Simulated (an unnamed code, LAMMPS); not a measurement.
# Convergence of a linear-scaling basis for Li+ PF6- in dimethyl carbonate and ethylene carbonate at 330 K (132 atoms)

Wanted: errors and times of a linear-scaling basis for Li+ PF6- in dimethyl carbonate and ethylene carbonate at 330 K (132 atoms). A setting counts as converged where the r.m.s. difference of forces stays under 1 % of the r.m.s. force.

Main program and level: unnamed code; Kohn-Sham DFT, PBE+D3(BJ), PAW (set soft_2), plane waves.

### Step 1. Starting point

The cell holds 132 atoms: 27 C, 27 O, 46 H, 4 P, 24 F and 4 Li. Its edges and angles: a = 11.714 Å, b = 11.714 Å, c = 11.714 Å, α = 90.0°, β = 90.0°, γ = 90.0°. 5 dimethyl carbonate, 4 ethylene carbonate, 4 Li+, 4 PF6- placed at random, at 1.46 g/cm³; overlaps pushed apart, then 10 ps at 550 K with stiff harmonic cages for PF6 and BF4 with UFF radii; Joung-Cheatham ions (J. Phys. Chem. B 112, 9020 (2008)); MMFF94 bonds, angles, torsions, charges and radii (Halgren, J. Comput. Chem. 17, 490 (1996)) in harmonic and 12-6 forms; charges of ions scaled by 0.8. Snapshot after 30 ps at 330 K and fixed volume.

Limits known from the start: The network of contacts between molecules at the start is that of the classical potential that made the cell, and needn't be the one that DFT or experiment would give. The density was typed from a rule of thumb and may lie off the real one at this temperature. Sampling is at Γ alone, for a cell whose shortest periodic width is 12 Å.

### Step 2. Making the structure

A classical potential makes the cell.

This step: classical MD, stiff harmonic cages for PF6 and BF4 with UFF radii; Joung-Cheatham ions (J. Phys. Chem. B 112, 9020 (2008)); MMFF94 bonds, angles, torsions, charges and radii (Halgren, J. Comput. Chem. 17, 490 (1996)) in harmonic and 12-6 forms; charges of ions scaled by 0.8 (LAMMPS 22 Jul 2025 - Update 4).

in.lmp

```
# Li+ PF6- in dimethyl carbonate and ethylene carbonate
units real
atom_style full
boundary p p p
bond_style harmonic
angle_style harmonic
dihedral_style opls
improper_style harmonic
special_bonds lj 0 0 0.5 coul 0 0 0.75
read_data data.lmp
neigh_modify delay 0 every 1 check yes one 4000
comm_modify cutoff 12.0
timestep 0.5
thermo_style custom step time temp pe press density
thermo_modify norm yes
# push overlapping molecules apart
pair_style soft 2.6
pair_coeff * * 0.0
variable a equal ramp(1,60)
fix ad all adapt 1 pair soft a * * v_a
velocity all create 550 663822 mom yes dist gaussian
fix lim all nve/limit 0.03
fix lan all langevin 550 550 50 663823 zero yes
thermo 1000
run 3000 post no
unfix ad
pair_style lj/cut/coul/long 9.0
pair_modify mix arithmetic tail yes
pair_coeff 1 1 0.0678 3.3680   # C
pair_coeff 2 2 0.0763 3.0430   # O
pair_coeff 3 3 0.0678 3.4070   # C
pair_coeff 4 4 0.0763 2.9870   # O
pair_coeff 5 5 0.0216 2.5400   # H
pair_coeff 6 6 0.3050 3.6946   # P
# [... 20 lines left out ...]
compute msd all msd com yes
thermo 7500
fix md all nvt temp 330 330 100
run 30000 post no
print "== T330: mean square displacement over the hold $(c_msd[4]:%.2f) A^2"
unfix md
uncompute msd
write_dump all custom T330.dump id type xs ys zs modify sort id
```

Command:

```
lmp -in in.lmp -log none -nocite
```

Numbers of over 12 decimals in the logs are rounded to 6 here.

The program printed:

```text
LAMMPS (22 Jul 2025 - Update 4)
Reading data file ...
  orthogonal box = (0 0 0) to (11.71374 11.71374 11.71374)
  132 atoms
  orthogonal box = (0 0 0) to (11.71374 11.71374 11.71374)
  167 bonds
  153 angles
  126 dihedrals
  9 impropers
WARNING: Bond/angle/dihedral extent > half of periodic box length
   Step          Time           Temp          PotEng         Press         Density
         0   0              550            0.39110912     5534.3482      1.4570012
      1000   500            534.29709      1.9279762      13534.057      1.4570012
      2000   1000           475.86604      1.5228053      11998.841      1.4570012
[... 45 lines left out ...]
WARNING: Bond/angle/dihedral extent > half of periodic box length
   Step          Time           Temp          PotEng         Press         Density
[... 2 lines left out ...]
     30000   29000          351.64796     -5.3778234     -2232.8008      1.4570012
     37500   36500          319.59625     -5.2708079      2559.7179      1.4570012
     45000   44000          335.8598      -5.39592       -5104.4188      1.4570012
     47000   46000          312.02177     -5.4283137     -6611.6818      1.4570012
WARNING: Bond/angle/dihedral extent > half of periodic box length
== T330: mean square displacement over the hold 5.46 A^2
```

The input also reads data.lmp (atoms, bonds and types; not printed here).

### Step 3. Plane-wave single point

The first run uses the default basis; a harder plane-wave run follows as the reference for the support functions.

input.yaml

```yaml
crystal:
  lattice:
    - [11.71374, 0.0, 0.0]
    - [0.0, 11.71374, 0.0]
    - [0.0, 0.0, 11.71374]
  atoms:
    - { symbol: C, position: [0.7876, 0.48661, 0.86293] }
    - { symbol: O, position: [0.72957, 0.59618, 0.89135] }
    - { symbol: C, position: [0.62451, 0.58008, 0.92948] }
    - { symbol: O, position: [0.57564, 0.49099, 0.94061] }
    - { symbol: O, position: [0.57677, 0.68363, 0.95445] }
    - { symbol: C, position: [0.46432, 0.67171, 9.0e-05] }
    - { symbol: H, position: [0.77918, 0.46401, 0.77039] }
    - { symbol: H, position: [0.76343, 0.4159, 0.92354] }
    - { symbol: H, position: [0.87773, 0.50636, 0.87412] }
    - { symbol: H, position: [0.45752, 0.64885, 0.09258] }
    - { symbol: H, position: [0.40848, 0.74738, 0.98297] }
    - { symbol: H, position: [0.41418, 0.60229, 0.95152] }
    - { symbol: C, position: [0.29472, 0.97479, 0.05408] }
    - { symbol: O, position: [0.25179, 0.87779, 0.11342] }
    - { symbol: C, position: [0.15987, 0.82582, 0.05877] }
    - { symbol: O, position: [0.10622, 0.86483, 0.97832] }
    - { symbol: O, position: [0.13867, 0.72565, 0.11159] }
    - { symbol: C, position: [0.03618, 0.6661, 0.08488] }
    - { symbol: H, position: [0.34903, 0.01689, 0.11677] }
    - { symbol: H, position: [0.22677, 0.02999, 0.02369] }
    - { symbol: H, position: [0.34017, 0.95308, 0.97358] }
    - { symbol: H, position: [0.05661, 0.57981, 0.05549] }
    - { symbol: H, position: [0.98287, 0.67586, 0.16214] }
    - { symbol: H, position: [0.98824, 0.70147, 0.0113] }
    - { symbol: C, position: [0.67986, 0.38592, 0.26737] }
    - { symbol: O, position: [0.7189, 0.2773, 0.31134] }
    - { symbol: C, position: [0.64413, 0.18624, 0.28574] }
    - { symbol: O, position: [0.56208, 0.19367, 0.22483] }
    - { symbol: O, position: [0.67451, 0.09759, 0.35588] }
    - { symbol: C, position: [0.60656, 0.99792, 0.3217] }
    - { symbol: H, position: [0.66532, 0.43537, 0.34164] }
    - { symbol: H, position: [0.59754, 0.3756, 0.22652] }
    [... 94 atom lines left out ...]
    - { symbol: F, position: [0.44893, 0.57043, 0.33423] }
    - { symbol: F, position: [0.48131, 0.76019, 0.29638] }
    - { symbol: Li, position: [0.99955, 0.95247, 0.88613] }
    - { symbol: Li, position: [0.8634, 0.17363, 0.42497] }
    - { symbol: Li, position: [0.12826, 0.70341, 0.42306] }
    - { symbol: Li, position: [0.1315, 0.35523, 0.66809] }
kpoints:
  mp_grid: { grid: [1, 1, 1] }
hamiltonian:
  xc: pbe
  dispersion: d3bj
scf:
  occupations: { method: fixed }
output:
  forces: true
  stress: true
  populations: true
  dos:
    method: { smearing: { sigma: 0.15 } }
    de: 0.1
    projected: { site_lists: { C: [C], F: [F], H: [H], Li: [Li], O: [O] } }
  eigenvalues: true
  write_density: true
  write_potential: true
  volumetric_format: npy
  elf: true
```

Command:

```
dft run input.yaml --threads 8 --pin off --max-ram 15872MiB --backend cpu --events-out ev --progress --plain --runs-dir out
```

The program printed:

```text
Engine: dft, x86_64-unknown-linux-gnu
Pseudopotentials: kind: paw
Pseudopotential: C, paw, valence charge 4, recommended cutoff 420 eV (normal), C.paw
Pseudopotential: O, paw, valence charge 6, recommended cutoff 420 eV (normal), O.paw
Pseudopotential: H, paw, valence charge 1, recommended cutoff 420 eV (normal), H.paw
Pseudopotential: P, paw, valence charge 5, recommended cutoff 420 eV (normal), P.paw
Pseudopotential: F, paw, valence charge 7, recommended cutoff 420 eV (normal), F.paw
Pseudopotential: Li, paw, valence charge 3, recommended cutoff 420 eV (normal), Li.paw
[... 5 lines on functional and potentials left out ...]
Crystal: 132 atoms, lattice volume = 1607.262 Å³
Basis set: ecut = 420 eV, 31439 PW (Γ), exchange–correlation on 160×160×160 points (8 copies of the dense FFT grid, shifted against one another)
Bands: 390, of which v1, the nominal top of the filled ones, is band 258 counted from 1 (257 counted from 0)
Symmetry: 1 space group operations
Space group: P1 (ITA 1), of the structure as read, at distance tolerance 1.2e-4 Å
k-points: 1
[... 13 lines on functional and potentials left out ...]
Initial density: superposition of atomic densities (neutral atoms: chi_scale 0, normalization atom), corrected by the library's trained network
Initial wavefunctions: pseudopotential atomic-orbital guess
Functional: x = pbe(κ = 0.804, μ = 0.219515), c = pbe(β = 0.066725)
SCF iter   1: F=—  HF=-46079.910007 eV  |F-HF|=—  |Δ(HF+E_count)|=         —  Δρ=4.84e-3  dr2=4.48e-1  ethr=1.77e-3  ⟨swp⟩=4.0  Hψ=1525  notcnv=0  defer=130
preconditioner: auto → Resta (q_TF=auto, 2.258 Å⁻¹)  ε∞=2.4  [insulator: Δε(μ)=5.263 eV  Ē_g=17.687 eV  n_scr=304 (ndim 8)  ℏωp=20.9 eV  f_vac=0.313  ε∞_Penn≈2.4]
SCF iter   2: F=—  HF=-46079.816293 eV  |F-HF|=—  |Δ(HF+E_count)|=   9.37e-2  Δρ=2.45e-3  dr2=1.02e-1  ethr=8.69e-5  ⟨swp⟩=3.0  Hψ=663  notcnv=0  defer=130
SCF iter   3: F=—  HF=-46079.805244 eV  |F-HF|=—  |Δ(HF+E_count)|=   1.10e-2  Δρ=1.42e-3  dr2=3.78e-2  ethr=1.98e-5  ⟨swp⟩=3.0  Hψ=514  notcnv=0  defer=130
SCF iter   4: F=—  HF=-46079.797646 eV  |F-HF|=—  |Δ(HF+E_count)|=   7.60e-3  Δρ=4.96e-4  dr2=5.08e-3  ethr=7.33e-6  ⟨swp⟩=3.0  Hψ=538  notcnv=0  defer=130
SCF iter   5: F=—  HF=-46079.796624 eV  |F-HF|=—  |Δ(HF+E_count)|=   1.02e-3  Δρ=2.25e-4  dr2=8.36e-4  ethr=9.85e-7  ⟨swp⟩=2.0  Hψ=691  notcnv=0  defer=130
SCF iter   6: F=—  HF=-46079.796488 eV  |F-HF|=—  |Δ(HF+E_count)|=   1.35e-4  Δρ=9.26e-5  dr2=1.24e-4  ethr=1.62e-7  ⟨swp⟩=2.0  Hψ=512  notcnv=0  defer=130
SCF iter   7: F=—  HF=-46079.796474 eV  |F-HF|=—  |Δ(HF+E_count)|=   1.45e-5  Δρ=3.16e-5  dr2=1.34e-5  ethr=2.41e-8  ⟨swp⟩=3.0  Hψ=532  notcnv=0  defer=130
SCF iter   8: F=—  HF=-46079.796767 eV  |F-HF|=—  |Δ(HF+E_count)|=   2.93e-4  Δρ=1.46e-5  dr2=3.03e-6  ethr=2.60e-9  ⟨swp⟩=3.0  Hψ=533  notcnv=0  defer=130
SCF iter   9: F=—  HF=-46079.796767 eV  |F-HF|=—  |Δ(HF+E_count)|=   3.88e-8  Δρ=4.59e-6  dr2=3.18e-7  ethr=5.87e-10  ⟨swp⟩=2.0  Hψ=512  notcnv=0  defer=130
SCF iter  10: F=-46079.796767 eV  HF=-46079.796767 eV  |F-HF|=3.95e-8  |Δ(HF+E_count)|=   4.98e-8  Δρ=2.39e-6  dr2=8.19e-8  ethr=1.94e-11  ⟨swp⟩=27.0  Hψ=4336  notcnv=0
SCF 1 converged in 10 iterations: F = -46079.796767 eV  dr2 = 8.19e-8
  greatest PAW one-centre occupation: 1.000 electrons in one spin orbital (limit 2), on the Li atom at site 128 (counted from 0), in its partial waves of l = 0
WARN: The input density's exchange-correlation potential varies sharply where the density is thin. Do not read a vacuum level from v_tot or v_xc, or from such a field of the output density. On a cell that repeats whose density bears no net charge and no dipole along the vacuum's axis use v_es (v_loc + v_h of the components); [...]
SCF converged after 10 iterations
Free energy (F): -46079.796767 eV
Harris-Foulkes:  -46079.796767 eV  (|F-HF|=3.95e-8)
Internal energy: -46079.796767 eV  (E = F + TS)
E sigma→0 (E₀):  -46079.796767 eV
Fermi energy:    -1.462672 eV
--- Per-component energies (eV) ---
  E_band       = -5047.638818
  E_kinetic    = 13212.751916
  E_local      = -55941.657080  (includes V_loc(G=0)·N_el)
  E_nonlocal   = 3851.001382
  E_hartree    = 22051.501181
  E_xc         = -5891.045784
  E_vxc        = -7413.219338  (∫ρ·V_xc dr)
  E_paw        = -14159.275549  (= ΣΔE_a)
  E_vpaw       = -2859.578735  (= ΣTr[D̂ρ^β])
  E_aug_tail   = 0.053871  (compensation charges beyond the density's cutoff)
  E_ewald      = -9196.416858
  E_disp       = -6.709846  (pairwise vdW)
  E_smearing   = -0.000000  (= −TS)
  E_closure    = -0.000000  (closes the sum)
  Σ components = -46079.796767   (vs F -46079.796767, Δ=0.00e0)
--- Forces (eV/Å), atoms counted from 1 ---
  atom   1  C      0.35984944     0.03055858     0.09702199
  atom   2  O      1.01983743    -0.90809840    -0.52281931
  atom   3  C     -0.76308114     1.12657220     0.35656110
  atom   4  O     -0.40125375    -1.39533601     0.07296739
  atom   5  O      0.18173551    -0.05613673     0.02394202
  atom   6  C     -2.69388187    -1.06634846    -0.50353461
  atom   7  H     -0.51048790     0.09811782     0.80920666
  atom   8  H     -0.05893347     0.80658365    -0.84330727
  atom   9  H      0.24655966     0.09945688     0.15303373
  atom  10  H      0.57794467     0.36289467    -0.68504212
  atom  11  H      1.13164758    -0.00541748     0.26111841
  atom  12  H      0.97557013     0.78607498     0.71824986
  atom  13  C      0.16192123     0.22849487    -0.51222148
  atom  14  O     -1.58388870    -1.35382253    -1.31610607
[...]
atom 131  Li    -0.15045881    -0.06344921    -0.46758188
  atom 132  Li     0.14625331     0.22591005     0.11337178
  max |Σ_I F_I| component: 2.11e-4 eV/Å
--- Stress (GPa, compression-positive) ---
        1.268826       0.551021      -0.412224
        0.551022       2.230504       0.255251
       -0.412224       0.255251       0.440741
  P = ⅓ Tr σ = 1.3134 GPa (13.134 kbar)
--- Band table (eV) ---
  k-point 0: bands = ["-44.9872", "-44.9561", "-44.1440", "-44.0483", [... 374 levels ...], "11.1451", "11.2044", "11.2209", "11.2688", "11.2830", "11.3133", "11.3590", "11.4020", "11.4536", "11.4615", "11.5059", "11.5268"]
--- Löwdin populations: 132 sites ---
  site symbol       q [e]
     0      C      4.2261
     1      O      6.2765
     2      C      3.2891
[...]
131     Li      2.2331
  spilling = 0.012222 (of n_electrons = 516.000000)
```

Elapsed: 8.3 s, on 8 threads of Intel Xeon 6975P-C (Granite Rapids), shared host; peak memory 2.2 GiB; 53 s of CPU time.

Reading the cycles: dr2 is the Hartree energy of the density residual (eV), the measure of convergence; HF is the Harris–Foulkes estimate of the energy, which meets the free energy F at convergence.

The program notes that the exchange-correlation potential is rough where the density is thin.

Numbers from this run:

| Item | Value |
| --- | --- |
| free energy | -46079.7968 eV |
| free energy per atom | -349.0894 eV/atom |
| SCF cycles | 10 |
| pressure | 1.313 GPa |
| r.m.s. force component | 1.098 eV/Å |
| longest force | 5.584 eV/Å |
| Fermi energy | -1.463 eV |
| gap (highest filled to lowest empty level) | 5.244 eV |
| spilling of the projection | 0.01222 |

The r.m.s. force component of 1.1 eV/Å sets the scale for the differences below.

### Step 4. Plane waves at 750 eV (750 eV)

A harder cutoff gives the support functions a reference with less basis error.

input.yaml, the sections that differ from step 3:

```yaml
output:
  forces: true
  eigenvalues: true
basis:
  ecutwfc: "750 eV"
# crystal, kpoints, hamiltonian, scf: as in step 3
```

The program printed:

```text
[...]
Crystal: 132 atoms, lattice volume = 1607.262 Å³
Basis set: ecut = 750 eV, 74893 PW (Γ), exchange–correlation on 216×216×216 points (8 copies of the dense FFT grid, shifted against one another)
Bands: 390, of which v1, the nominal top of the filled ones, is band 258 counted from 1 (257 counted from 0)
Symmetry: 1 space group operations
[...]
k-points: 1
[...]
SCF iter   1: F=—  HF=-46080.472391 eV  |F-HF|=—  |Δ(HF+E_count)|=         —  Δρ=4.91e-3  dr2=4.49e-1  ethr=1.77e-3  ⟨swp⟩=4.0  Hψ=1533  notcnv=0  defer=130
[...]
SCF iter   3: F=—  HF=-46080.363036 eV  |F-HF|=—  |Δ(HF+E_count)|=   1.29e-2  Δρ=1.45e-3  dr2=3.88e-2  ethr=2.00e-5  ⟨swp⟩=3.0  Hψ=515  notcnv=0  defer=39
automatic band count: iteration 3 solves 299 bands in place of 390: the levels show a gap, and the empty bands left out lie too high to hold charge; the band table lists the bands solved (type scf.n_extra_bands for more)
SCF iter   4: F=—  HF=-46080.355086 eV  |F-HF|=—  |Δ(HF+E_count)|=   7.95e-3  Δρ=4.87e-4  dr2=4.95e-3  ethr=7.52e-6  ⟨swp⟩=3.0  Hψ=533  notcnv=0  defer=39
SCF iter   5: F=—  HF=-46080.354108 eV  |F-HF|=—  |Δ(HF+E_count)|=   9.78e-4  Δρ=2.25e-4  dr2=8.37e-4  ethr=9.60e-7  ⟨swp⟩=3.0  Hψ=610  notcnv=0  defer=39
[...]
SCF iter   9: F=—  HF=-46080.356372 eV  |F-HF|=—  |Δ(HF+E_count)|=   5.46e-8  Δρ=4.59e-6  dr2=3.27e-7  ethr=5.94e-10  ⟨swp⟩=3.0  Hψ=512  notcnv=0  defer=36
SCF iter  10: F=-46080.356372 eV  HF=-46080.356372 eV  |F-HF|=3.58e-8  |Δ(HF+E_count)|=   3.81e-8  Δρ=2.34e-6  dr2=7.83e-8  ethr=1.94e-11  ⟨swp⟩=20.0  Hψ=1839  notcnv=0
SCF 1 converged in 10 iterations: F = -46080.356372 eV  dr2 = 7.83e-8
[...]
SCF converged after 10 iterations
Free energy (F): -46080.356372 eV
[...]
Internal energy: -46080.356372 eV  (E = F + TS)
E sigma→0 (E₀):  -46080.356372 eV
Fermi energy:    -1.463179 eV
[...]
Σ components = -46080.356372   (vs F -46080.356372, Δ=0.00e0)
--- Forces (eV/Å), atoms counted from 1 ---
  atom   1  C      0.36600737     0.02500467     0.09523299
  atom   2  O      1.01522245    -0.90766695    -0.52101211
  atom   3  C     -0.76771945     1.11666431     0.35711292
  atom   4  O     -0.39326790    -1.38152445     0.07105964
[...]
atom 132  Li     0.14591305     0.22622115     0.11352945
  max |Σ_I F_I| component: 1.99e-4 eV/Å
--- Band table (eV) ---
[...]
```

Wall time 8.9 s (8 threads); peak memory 4.5 GiB.

Forces differ from the reference by 4.6 meV/Å r.m.s., 0.41 % of their size, within a tolerance of 1 %; the energy by -4.2 meV/atom.

(Continued in part 2 of 3.)

[Logs are printed without paths, hosts, clocks, repeated set-up lines and the standing remarks that a program may print on its own settings, such as how far it seeks lower states.]

[Hosts, paths, dates, database ids (printed as entryN), source tags and the programs' standing remarks are cut or masked in the printed files.]

[The MMFF94 radii named for the starting cell were scaled by 0.96; in molecules described by MMFF94, hydrogen bound to N, O or S took a small fixed 12-6 site in their place.]
